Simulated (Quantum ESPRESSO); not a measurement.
# NaI (Fm-3m): phonons against volume, part 3 of 8

Wanted: mode Grüneisen parameters of NaI and a free-energy fit over volumes.

Measurements to reproduce:
- volume expansion coefficient 135 1e-6/K near room temperature (given in “Descriptors for thermal expansion in solids”, 2017, arXiv:1701.03966)

Quantum ESPRESSO 7.5; DFT PBE, scalar-relativistic, plane waves, GBRV ultrasoft pseudopotentials.

So far. Step 2 (A first coarse run): The start is under 0.45 GPa at this level and looks like an insulator or semiconductor on this mesh. Step 3 (Finding the static equilibrium): After the last step pw.x solved the final cell once more on a basis chosen for it, which moves the energy without moving the atoms.

### Step 4. Ground state at this cell

A tight ground state at this cell gives the energy and pressure of this member.

scf.in reads:

```
&control
   calculation = 'scf'
   prefix = 'x'
   outdir = './tmp'
   pseudo_dir = './pseudo'
   tprnfor = .true.
   tstress = .true.
/
&system
   ibrav = 0
   nat = 2
   ntyp = 2
   ecutwfc = 45.0
   ecutrho = 270.0
   occupations = 'fixed'
   nbnd = 10
/
&electrons
   conv_thr = 1.0d-12
   mixing_beta = 0.7
   electron_maxstep = 100
/
ATOMIC_SPECIES
 Na     22.9898  Na.upf
 I     126.9045  I.upf
CELL_PARAMETERS angstrom
     0.000000000    3.267014140    3.267014140
     3.267014140    0.000000000    3.267014140
     3.267014140    3.267014140    0.000000000
ATOMIC_POSITIONS crystal
 Na     0.000000000   0.000000000   0.000000000
 I      0.500000000   0.500000000   0.500000000
K_POINTS automatic
 6 6 6 0 0 0
```

Command:

```console
OMP_NUM_THREADS=1 mpirun -n 4 pw.x -nk 4 -in scf.in > scf.out
```

The program printed:

```text
[banner, memory and clock lines left out]
Program PWSCF v.7.5

     Message from routine setup:
     using ibrav=0 with symmetry is DISCOURAGED, use correct ibrav instead

     G-vector sticks info

     bravais-lattice index     =            0
     lattice parameter (alat)  =       8.7310  a.u.
     unit-cell volume          =     470.6300 (a.u.)^3
     number of atoms/cell      =            2
     number of atomic types    =            2
     number of electrons       =        16.00
     number of Kohn-Sham states=           10
     kinetic-energy cutoff     =      45.0000  Ry
     charge density cutoff     =     270.0000  Ry
     scf convergence threshold =      1.0E-12
     mixing beta               =       0.7000
     number of iterations used =            8  plain     mixing
     Exchange-correlation= SLA  PW   PBE  PBE
                           (   1   4   3   4   0   0   0)

     celldm(1)=   8.731018  celldm(2)=   0.000000  celldm(3)=   0.000000
     celldm(4)=   0.000000  celldm(5)=   0.000000  celldm(6)=   0.000000

     crystal axes: (cart. coord. in units of alat)
               a(1) = (   0.000000   0.707107   0.707107 )
               a(2) = (   0.707107   0.000000   0.707107 )
               a(3) = (   0.707107   0.707107   0.000000 )

     reciprocal axes: (cart. coord. in units 2 pi/alat)
               b(1) = ( -0.707107  0.707107  0.707107 )
               b(2) = (  0.707107 -0.707107  0.707107 )
               b(3) = (  0.707107  0.707107 -0.707107 )

     PseudoPot. # 1 for Na read from file:
     ./pseudo/Na.upf
     Pseudo is Ultrasoft, Zval =  9.0
     Using radial grid of  819 points,  5 beta functions with:
                l(1) =   0
                l(2) =   0
                l(3) =   1
                l(4) =   1
                l(5) =   2
     Q(r) pseudized with  8 coefficients,  rinner =    1.250   1.250   1.250
                                                       1.250   1.250

     PseudoPot. # 2 for I  read from file:
     ./pseudo/I.upf
     Pseudo is Ultrasoft + core correction, Zval =  7.0
     Using radial grid of  893 points,  6 beta functions with:
                l(1) =   0
                l(2) =   0
                l(3) =   1
                l(4) =   1
                l(5) =   2
                l(6) =   2
     Q(r) pseudized with  8 coefficients,  rinner =    1.500   1.500   1.500
                                                       1.500   1.500

     atomic species   valence    mass     pseudopotential
     Na                9.00    22.98980     Na( 1.00)
     I                 7.00   126.90450     I ( 1.00)

     48 Sym. Ops., with inversion, found

   Cartesian axes

     site n.     atom                  positions (alat units)
         1        Na     tau(   1) = (   0.0000000   0.0000000   0.0000000  )
         2        I      tau(   2) = (   0.7071068   0.7071068   0.7071068  )

     number of k points=    16
                       cart. coord. in units 2pi/alat
        k(    1) = (   0.0000000   0.0000000   0.0000000), wk =   0.0092593
        k(    2) = (   0.1178511   0.1178511  -0.1178511), wk =   0.0740741
        k(    3) = (   0.2357023   0.2357023  -0.2357023), wk =   0.0740741
        k(    4) = (  -0.3535534  -0.3535534   0.3535534), wk =   0.0370370
        k(    5) = (   0.2357023   0.0000000  -0.0000000), wk =   0.0555556
        k(    6) = (   0.3535534   0.1178511  -0.1178511), wk =   0.2222222
        k(    7) = (  -0.2357023  -0.4714045   0.4714045), wk =   0.2222222
        k(    8) = (  -0.1178511  -0.3535534   0.3535534), wk =   0.2222222
        k(    9) = (   0.0000000  -0.2357023   0.2357023), wk =   0.1111111
        k(   10) = (   0.4714045   0.0000000  -0.0000000), wk =   0.0555556
        k(   11) = (  -0.1178511  -0.5892557   0.5892557), wk =   0.2222222
        k(   12) = (  -0.0000000  -0.4714045   0.4714045), wk =   0.1111111
        k(   13) = (  -0.7071068   0.0000000   0.0000000), wk =   0.0277778
        k(   14) = (  -0.2357023  -0.4714045   0.7071068), wk =   0.2222222
        k(   15) = (  -0.1178511  -0.3535534   0.5892557), wk =   0.2222222
        k(   16) = (  -0.7071068   0.2357023   0.0000000), wk =   0.1111111

     Dense  grid:    35149 G-vectors     FFT dimensions: (  45,  45,  45)

     Smooth grid:    19195 G-vectors     FFT dimensions: (  40,  40,  40)

     Check: negative core charge=   -0.000002

     Initial potential from superposition of free atoms

     starting charge      15.9936, renormalised to      16.0000
     Starting wfcs are    9 randomized atomic wfcs +    1 random wfcs

     per-process dynamical memory:    28.6 Mb

     Self-consistent Calculation

     iteration #  1     ecut=    45.00 Ry     beta= 0.70
     Davidson diagonalization with overlap
     ethr =  1.00E-02,  avg # of iterations =  5.0

     Threshold (ethr) on eigenvalues was too large:
     Diagonalizing with lowered threshold

     Davidson diagonalization with overlap
     ethr =  1.39E-04,  avg # of iterations =  3.9

     total energy              =    -161.17934189 Ry
     estimated scf accuracy    <       0.02090057 Ry

     iteration #  2     ecut=    45.00 Ry     beta= 0.70
     Davidson diagonalization with overlap
     ethr =  1.31E-04,  avg # of iterations =  2.2

     total energy              =    -161.18419984 Ry
     estimated scf accuracy    <       0.00215603 Ry

     iteration #  3     ecut=    45.00 Ry     beta= 0.70
     Davidson diagonalization with overlap
     ethr =  1.35E-05,  avg # of iterations =  3.5

     total energy              =    -161.18462043 Ry
     estimated scf accuracy    <       0.00009547 Ry

     iteration #  4     ecut=    45.00 Ry     beta= 0.70
     Davidson diagonalization with overlap
     ethr =  5.97E-07,  avg # of iterations =  4.4

     total energy              =    -161.18463933 Ry
     estimated scf accuracy    <       0.00000784 Ry

     iteration #  5     ecut=    45.00 Ry     beta= 0.70
     Davidson diagonalization with overlap
     ethr =  4.90E-08,  avg # of iterations =  2.4

     total energy              =    -161.18464091 Ry
     estimated scf accuracy    <       0.00000070 Ry

     iteration #  6     ecut=    45.00 Ry     beta= 0.70
     Davidson diagonalization with overlap
     ethr =  4.40E-09,  avg # of iterations =  3.6

     total energy              =    -161.18464126 Ry
     estimated scf accuracy    <       0.00000023 Ry

     iteration #  7     ecut=    45.00 Ry     beta= 0.70
     Davidson diagonalization with overlap
     ethr =  1.44E-09,  avg # of iterations =  2.0

     total energy              =    -161.18464132 Ry
     estimated scf accuracy    <          6.2E-11 Ry

     iteration #  8     ecut=    45.00 Ry     beta= 0.70
     Davidson diagonalization with overlap
     ethr =  3.87E-13,  avg # of iterations = 10.4

     total energy              =    -161.18464132 Ry
     estimated scf accuracy    <          1.5E-11 Ry

     iteration #  9     ecut=    45.00 Ry     beta= 0.70
     Davidson diagonalization with overlap
     ethr =  1.00E-13,  avg # of iterations =  2.0

     End of self-consistent calculation

          k = 0.0000 0.0000 0.0000 (  2421 PWs)   bands (ev):

   -49.0484 -20.9627 -20.9627 -20.9627  -9.4302   1.5188   1.5188   1.5188
     5.0862   9.4689

          k = 0.1179 0.1179-0.1179 (  2397 PWs)   bands (ev):

   -49.0484 -20.9638 -20.9628 -20.9628  -9.3624   0.8193   1.4482   1.4482
     5.8816   8.9700

          k = 0.2357 0.2357-0.2357 (  2424 PWs)   bands (ev):

   -49.0484 -20.9661 -20.9629 -20.9629  -9.2193  -0.1634   1.3159   1.3159
     6.5867   9.2114

          k =-0.3536-0.3536 0.3536 (  2392 PWs)   bands (ev):

   -49.0484 -20.9672 -20.9630 -20.9630  -9.1436  -0.5626   1.2537   1.2537
     6.6064  10.0488

          k = 0.2357 0.0000-0.0000 (  2405 PWs)   bands (ev):

   -49.0484 -20.9637 -20.9630 -20.9630  -9.3411   0.8248   1.3184   1.3184
     6.1519   8.4886

          k = 0.3536 0.1179-0.1179 (  2398 PWs)   bands (ev):

   -49.0484 -20.9653 -20.9633 -20.9632  -9.2253   0.1134   1.1303   1.1644
     6.9285   8.3131

          k =-0.2357-0.4714 0.4714 (  2390 PWs)   bands (ev):

   -49.0483 -20.9666 -20.9636 -20.9633  -9.1264  -0.3711   0.8875   1.1323
     7.1534   8.1690

          k =-0.1179-0.3536 0.3536 (  2397 PWs)   bands (ev):

   -49.0484 -20.9663 -20.9638 -20.9630  -9.1502  -0.2556   0.8169   1.2488
     7.3197   8.3060

          k = 0.0000-0.2357 0.2357 (  2403 PWs)   bands (ev):

   -49.0484 -20.9649 -20.9634 -20.9627  -9.2702   0.3096   1.0714   1.4101
     6.7866   8.6473

          k = 0.4714 0.0000-0.0000 (  2397 PWs)   bands (ev):

   -49.0484 -20.9653 -20.9638 -20.9638  -9.1620  -0.0061   0.9679   0.9679
     6.5248   7.4826

          k =-0.1179-0.5893 0.5893 (  2398 PWs)   bands (ev):

   -49.0483 -20.9659 -20.9644 -20.9638  -9.0908  -0.1693   0.6031   0.9125
     6.5259   7.7112

          k =-0.0000-0.4714 0.4714 (  2381 PWs)   bands (ev):

   -49.0483 -20.9655 -20.9651 -20.9634  -9.0850   0.0291   0.1450   1.0432
     7.0753   8.5526

          k =-0.7071 0.0000 0.0000 (  2402 PWs)   bands (ev):

   -49.0483 -20.9661 -20.9641 -20.9641  -9.0723  -0.2933   0.8119   0.8119
     5.9921   7.1292

          k =-0.2357-0.4714 0.7071 (  2399 PWs)   bands (ev):

   -49.0483 -20.9657 -20.9642 -20.9634  -9.1327  -0.0839   0.6529   1.0386
     7.3679   8.2700

          k =-0.1179-0.3536 0.5893 (  2396 PWs)   bands (ev):

   -49.0483 -20.9659 -20.9646 -20.9637  -9.0850  -0.1163   0.4078   0.9076
     7.4872   8.1324

          k =-0.7071 0.2357 0.0000 (  2402 PWs)   bands (ev):

   -49.0483 -20.9656 -20.9646 -20.9642  -9.0667  -0.0688   0.4708   0.6767
     6.8281   8.0362

     highest occupied, lowest unoccupied level (ev):     1.5188    5.0862

!    total energy              =    -161.18464132 Ry
     estimated scf accuracy    <          1.1E-13 Ry

     The total energy is the sum of the following terms:
     one-electron contribution =     -86.27360718 Ry
     hartree contribution      =      47.29680716 Ry
     xc contribution           =     -62.81630525 Ry
     ewald contribution        =     -59.39153605 Ry

     convergence has been achieved in   9 iterations

     Forces acting on atoms (cartesian axes, Ry/au):

     atom    1 type  1   force =     0.00000000   -0.00000000    0.00000000
     atom    2 type  2   force =    -0.00000000    0.00000000    0.00000000

     Total force =     0.000000     Total SCF correction =     0.000000

     Computing stress (Cartesian axis) and pressure

          total   stress  (Ry/bohr**3)                   (kbar)     P=        0.00
   0.00000002   0.00000000  -0.00000000            0.00        0.00       -0.00
  -0.00000000   0.00000002   0.00000000           -0.00        0.00        0.00
  -0.00000000   0.00000000   0.00000002           -0.00        0.00        0.00

     XML data file, charge density, pseudopotentials, collected wavefunctions
```

Elapsed: 7.3 s, on 4 MPI ranks of Intel Xeon Platinum 8375C at 2.90GHz (Ice Lake), shared host.

On a basis chosen for the relaxed cell the pressure is 0 GPa, small enough for phonons.

(Part 3 of 8 ends here.)

[Logs are printed without paths, hosts, clocks, repeated set-up lines and the standing remarks that a program may print on its own settings, such as how far it seeks lower states.]

[Hosts, paths, dates, database ids (printed as entryN), source tags and the programs' standing remarks are cut or masked in the printed files.]

[A step with changed settings may run another functional than the one named; its input shows which.]

[Pressures of single members of a volume series are the stress at the run's cutoff; with an incomplete basis they can lie off −dE/dV of the same runs, and they are not shown converged.]
